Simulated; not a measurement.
## ZnBr2 (model structure): convergence and level of theory in optics

How far do the settings move the optical read-outs of ZnBr2 (model structure)? The structure is a model built here, which may or may not match a known phase.

Method: DFT, PBE, plane-wave PAW, default files, scalar-relativistic, independent-particle optical response without local fields.

Report form: the programs' logs are mostly left out.

## (1) Set-up

The cell holds 3 atoms: 2 Br and 1 Zn. Cell: a = 3.718 Å, b = 3.718 Å, c = 29.575 Å, α = 90.0°, β = 90.0°, γ = 60.0°. All Mn replaced by Zn in a single layer of MnBr2. Vacuum lies along c. The height across the vacuum is the one that the program set for its solve, not the one typed.

## (2) Relaxation

The structure was built or cut out here, so it is relaxed before any spectrum is computed.

This step: DFT, PBE, plane-wave PAW, default files, scalar-relativistic, relaxation.

Input file input.yaml:

```yaml
crystal:
  lattice:
    - [3.71808924, 0.0, 0.0]
    - [1.85904461, 3.21995973, 0.0]
    - [0.0, 0.0, 19.00877751]
  atoms:
    - { symbol: Br, position: [0.66666667, 0.66666667, 0.42405312] }
    - { symbol: Br, position: [0.33333333, 0.33333333, 0.57594688] }
    - { symbol: Zn, position: [0.0, 0.0, 0.5] }
  periodic: [true, true, false]
kpoints:
  mp_grid: { grid: [8, 8, 1] }
scf:
  occupations: { method: fermi_dirac, width: 0.05 }
hamiltonian:
  xc: pbe
  pseudopotentials: { kind: paw }
output:
  forces: true
  stress: true
relax:
  f_tol: 0.02
  max_steps: 50
  cell: {}
```

The run is started by

```bash
dft run input.yaml --threads 4 --pin off --max-ram 8192MiB --backend cpu --events-out ev --progress --plain --runs-dir out
```

Wall time 6.7 s (4 threads of Intel Xeon Platinum 8488C (Sapphire Rapids), shared host); peak memory 0.69 GiB.

With the open boundary the program solves in a cell lengthened to 29.6 Å along the normal; volumes below are of that cell.

The steps of the relaxation:

| step | energy less that of the first step (eV) | largest force component (eV/Å) | volume (Å³) |
| --- | --- | --- | --- |
| 1 | 0.0000 | 0.5006 | 354.07 |
| 2 | -0.0353 | 0.2265 | 358.94 |
| 3 | -0.0497 | 0.0308 | 364.71 |
| 4 | -0.0513 | 0.0101 | 368.57 |
| 5 | -0.0513 | 0.0006 | 369.43 |
| 6* | -0.0521 | 0.0010 | 369.43 |

Relaxation steps marked * repeat the geometry before them on a plane-wave basis chosen anew for their cell, so energy and pressure can jump there.

The run keeps the 12 symmetry operations that it works with, so distortions that break them were not tested.

| cell as run | before | after | change |
| --- | --- | --- | --- |
| a (Å) | 3.718 | 3.798 | +2.1 % |
| b (Å) | 3.718 | 3.798 | +2.1 % |

The atoms that moved most (Å, along periodic axes as changes of fractional coordinates times the final cell, across vacuum about the mean position):

| atom | dx | dy | dz | length |
| --- | --- | --- | --- | --- |
| Br2 | 0.000 | 0.000 | 0.040 | 0.040 |
| Br1 | 0.000 | 0.000 | -0.040 | 0.040 |

The relaxed structure:

```cif
data_structure
_symmetry_space_group_name_H-M 'P 1'
_symmetry_Int_Tables_number 1
_cell_length_a 3.7979
_cell_length_b 3.7979
_cell_length_c 29.5746
_cell_angle_alpha 90.000
_cell_angle_beta 90.000
_cell_angle_gamma 60.000
_cell_volume 369.43
loop_
_atom_site_label
_atom_site_type_symbol
_atom_site_fract_x
_atom_site_fract_y
_atom_site_fract_z
_atom_site_occupancy
Br1 Br 0.66667 0.66667 0.27121 1
Br2 Br 0.33333 0.33333 0.37153 1
Zn3 Zn 0.00000 0.00000 0.32137 1
```

The relaxation ends with a largest force component of 0.0010 eV/Å.

## (3) Spectrum

With the density converged, the vertical transitions are summed over the zone.

This step: DFT, PBE, plane-wave PAW, default files, scalar-relativistic, independent-particle optical response without local fields.

Input file input.yaml:

```yaml
crystal:
  lattice:
    - [3.7978961322, 5.9e-09, 0.0]
    - [1.898948061, 3.2890745344, 0.0]
    - [0.0, 0.0, 17.97]
  atoms:
    - { symbol: Br, position: [0.6666666667, 0.6666666667, 0.4174439554] }
    - { symbol: Br, position: [0.3333333333, 0.3333333333, 0.5825560446] }
    - { symbol: Zn, position: [0.0, 0.0, 0.5] }
kpoints:
  mp_grid: { grid: [8, 8, 1] }
scf:
  occupations: { method: fixed }
hamiltonian:
  xc: pbe
  pseudopotentials: { kind: paw }
output:
  optics:
    e_range: [0, 12]
    de: 0.05
    sigma: 0.1
    nscf_kmesh: { grid: [15, 15, 1] }
    bands: { spectra_wanted_up_to: 12 }
```

Elapsed: 12 s, on 4 threads; peak memory 1.1 GiB.

This step gave:

| Quantity | Value |
| --- | --- |
| static polarisability along x | 1.963 Å |
| onset (0.5 % absorbance, or the direct gap if higher) | 3.678 eV |
| strongest absorbance peak | 6.601 eV |
| peak absorbance | 21.02 % |
| least direct gap on the mesh | 3.545 eV |
| bands summed | 41 |
| spectra valid up to | 17.40 eV |
| program's estimate of the k-sum error in Im epsilon | 0.09 % |
| electrons in the f-sum | 14.58 |

The absorbance of the free sheet, E ∥ x or y has structure finer than the step of the table below, so its rows give means over 0.5 eV, whole bins alone (the curve runs from 0 to 12 eV). Peaks (eV: height): 5.20: 17.2, 6.60: 21.0, 8.20: 15.7, 9.15: 15.6, 10.05: 15.1.

Absorbance of the free sheet, E ∥ x or y against photon energy; means over each step:

| photon energy (eV) | absorbance of the free sheet, E ∥ x or y (%) |
| --- | --- |
| 3.0 | 0 |
| 3.5 | 0.188 |
| 4.0 | 2.80 |
| 4.5 | 3.74 |
| 5.0 | 10.4 |
| 5.5 | 9.17 |
| 6.0 | 8.30 |
| 6.5 | 17.0 |
| 7.0 | 11.4 |
| 7.5 | 7.83 |
| 8.0 | 12.8 |
| 8.5 | 10.6 |
| 9.0 | 13.2 |
| 9.5 | 11.4 |
| 10.0 | 12.1 |
| 10.5 | 10.3 |
| 11.0 | 7.66 |
| 11.5 | 7.26 |

## (4) Settings drawn wide

A setting or two is moved away from the usual value to see whether the spectrum cares.

Changes to input.yaml since step 3:

```diff
@@ -9,2 +9,3 @@
     - { symbol: Zn, position: [0.0, 0.0, 0.5] }
+  symmetry: { detect: false }
 kpoints:
@@ -12,3 +13,3 @@
 scf:
-  occupations: { method: fixed }
+  occupations: { method: tetrahedron }
 hamiltonian:
```

It took 51 s on 4 threads; peak memory 1.8 GiB.

The absorbance of the free sheet has structure finer than the step of the table below, so its rows give means over 0.5 eV, whole bins alone (the curve runs from 0 to 12 eV). Peaks (eV: height): base run 5.20: 17.2, 6.60: 21.0, 8.20: 15.7, 9.15: 15.6, 10.05: 15.1; settings drawn wide 5.20: 17.2, 6.60: 21.0, 8.20: 15.7, 9.15: 15.6, 10.05: 15.1.

The runs together. Table of absorbance of the free sheet by photon energy; means over each step:

| photon energy (eV) | base run (%) | settings drawn wide (%) |
| --- | --- | --- |
| 3.0 | 0 | 0 |
| 3.5 | 0.188 | 0.188 |
| 4.0 | 2.80 | 2.80 |
| 4.5 | 3.74 | 3.74 |
| 5.0 | 10.4 | 10.4 |
| 5.5 | 9.17 | 9.17 |
| 6.0 | 8.30 | 8.30 |
| 6.5 | 17.0 | 17.0 |
| 7.0 | 11.4 | 11.4 |
| 7.5 | 7.83 | 7.83 |
| 8.0 | 12.8 | 12.8 |
| 8.5 | 10.6 | 10.6 |
| 9.0 | 13.2 | 13.2 |
| 9.5 | 11.4 | 11.4 |
| 10.0 | 12.1 | 12.1 |
| 10.5 | 10.3 | 10.3 |
| 11.0 | 7.66 | 7.66 |
| 11.5 | 7.26 | 7.26 |

The static polarisability stays at 1.96 Å, the least direct gap stays at 3.54 eV, the onset stays at 3.68 eV and the strongest peak stays at 6.60 eV, at 4.2 times the base run's time.

## (5) Functional r2SCAN

The geometry of step 3 again, with the functional and the cutoff changed.

One rung up from the GGA: a meta-GGA.

This step: DFT, r2SCAN, plane-wave PAW, default files, scalar-relativistic, independent-particle optical response without local fields.

Changes to input.yaml since step 4:

```diff
@@ -9,3 +9,2 @@
     - { symbol: Zn, position: [0.0, 0.0, 0.5] }
-  symmetry: { detect: false }
 kpoints:
@@ -13,5 +12,5 @@
 scf:
-  occupations: { method: tetrahedron }
+  occupations: { method: fixed }
 hamiltonian:
-  xc: pbe
+  xc: r2scan
   pseudopotentials: { kind: paw }
```

Total energies of two functionals don't compare. The cutoff isn't typed and follows the default for these files.

Elapsed: 25 s, on 4 threads; peak memory 1.5 GiB; 96 s of CPU time.

This step gave:

```
static polarisability along x                         : 1.684 Å
onset (0.5 % absorbance, or the direct gap if higher) : 4.359 eV
strongest absorbance peak                             : 7.299 eV
peak absorbance                                       : 23.12 %
least direct gap on the mesh                          : 4.234 eV
bands summed                                          : 40
spectra valid up to                                   : 17.90 eV
program's estimate of the k-sum error in Im epsilon   : 0.1 %
electrons in the f-sum                                : 15.15
```

The absorbance of the free sheet has structure finer than the step of the table below, so its rows give means over 0.25 eV, whole bins alone (the curve runs from 0 to 12 eV). Peaks (eV: height): base run 5.200: 17.2, 6.600: 21.0, 8.200: 15.7, 9.150: 15.6, 10.050: 15.1; functional r2SCAN 5.800: 17.3, 7.300: 23.1, 8.950: 16.1, 9.850: 16.4, 10.750: 14.9.

The runs together. The absorbance of the free sheet by photon energy; means over each step:

| photon energy (eV) | base run (%) | functional r2SCAN (%) |
| --- | --- | --- |
| 3.25 | 1.5e-4 | 0 |
| 3.50 | 0.0811 | 0 |
| 3.75 | 1.27 | 0 |
| 4.00 | 3.03 | 0.00149 |
| 4.25 | 3.27 | 0.200 |
| 4.50 | 3.66 | 1.93 |
| 4.75 | 4.53 | 3.24 |
| 5.00 | 10.2 | 3.53 |
| 5.25 | 14.4 | 4.35 |
| 5.50 | 8.10 | 7.64 |
| 5.75 | 8.04 | 15.5 |
| 6.00 | 7.72 | 8.96 |
| 6.25 | 11.7 | 7.27 |
| 6.50 | 17.8 | 7.76 |
| 6.75 | 17.3 | 7.91 |
| 7.00 | 11.4 | 11.5 |
| 7.25 | 6.88 | 20.3 |
| 7.50 | 7.76 | 16.3 |
| 7.75 | 9.66 | 9.04 |
| 8.00 | 12.9 | 7.24 |
| 8.25 | 14.1 | 8.42 |
| 8.50 | 9.91 | 9.67 |
| 8.75 | 10.3 | 13.4 |
| 9.00 | 13.5 | 14.0 |
| 9.25 | 13.5 | 10.5 |
| 9.50 | 11.3 | 11.4 |
| 9.75 | 10.7 | 14.8 |
| 10.00 | 12.9 | 14.4 |
| 10.25 | 11.3 | 11.4 |
| 10.50 | 10.7 | 11.4 |
| 10.75 | 8.75 | 13.6 |
| 11.00 | 7.50 | 10.8 |
| 11.25 | 7.39 | 10.4 |
| 11.50 | 6.93 | 8.69 |
| 11.75 | 7.80 | 7.58 |

The static polarisability goes from 1.96 to 1.68 Å, the least direct gap goes from 3.54 to 4.23 eV, the onset goes from 3.68 to 4.36 eV and the strongest peak goes from 6.60 to 7.30 eV, at 2.0 times the base run's time.

## (6) Cost and result

Times are for 4 threads of Intel Xeon Platinum 8488C (Sapphire Rapids), shared host. The runs compared:

| no. | run | static polarisability along x (Å) | least direct gap on the mesh (eV) | onset (0.5 % absorbance, or the direct gap if higher) (eV) | strongest absorbance peak (eV) | time | memory (GiB) |
| --- | --- | --- | --- | --- | --- | --- | --- |
| 1 | spectrum | 1.963 | 3.545 | 3.678 | 6.601 | 12 s | 1.1 |
| 2 | settings drawn wide | 1.963 | 3.545 | 3.678 | 6.601 | 51 s | 1.8 |
| 3 | functional r2SCAN | 1.684 | 4.234 | 4.359 | 7.299 | 25 s | 1.5 |

## (7) What came out

* static polarisability along x: 1.96 Å
* onset (0.5 % absorbance, or the direct gap if higher): 3.68 eV
* strongest absorbance peak: 6.60 eV
* peak absorbance: 21.0 %

In words: The static polarisability moves most in “functional r2SCAN” (-14 %). It changes by under 1 % in “settings drawn wide”. In the base run the highest peak of the absorbance is 21.0 % of normally incident light, at 6.60 eV (E ∥ x, up to 12 eV). Across the runs of step 6 the static polarisability along x runs from 1.68 Å (functional r2SCAN) to 1.96 Å (settings drawn wide), while the wall time spans a factor of 4.2. Excitons and phonon-assisted transitions are missing, and so are local fields; PBE gaps are as a rule too small, which pulls the onset down and the polarisability up. In the base run ε includes the program's bounded estimate of what the bands above those summed add. In the base run the cell is 18.0 Å high, and the in-plane polarisability is (ε − 1) times that height over 4π; a run in another cell uses its own height.

[Logs are printed without paths, hosts, clocks, repeated set-up lines and the standing remarks that a program may print on its own settings, such as how far it seeks lower states.]

[Hosts, paths, dates, database ids (printed as entryN), source tags and the programs' standing remarks are cut or masked in the printed files.]
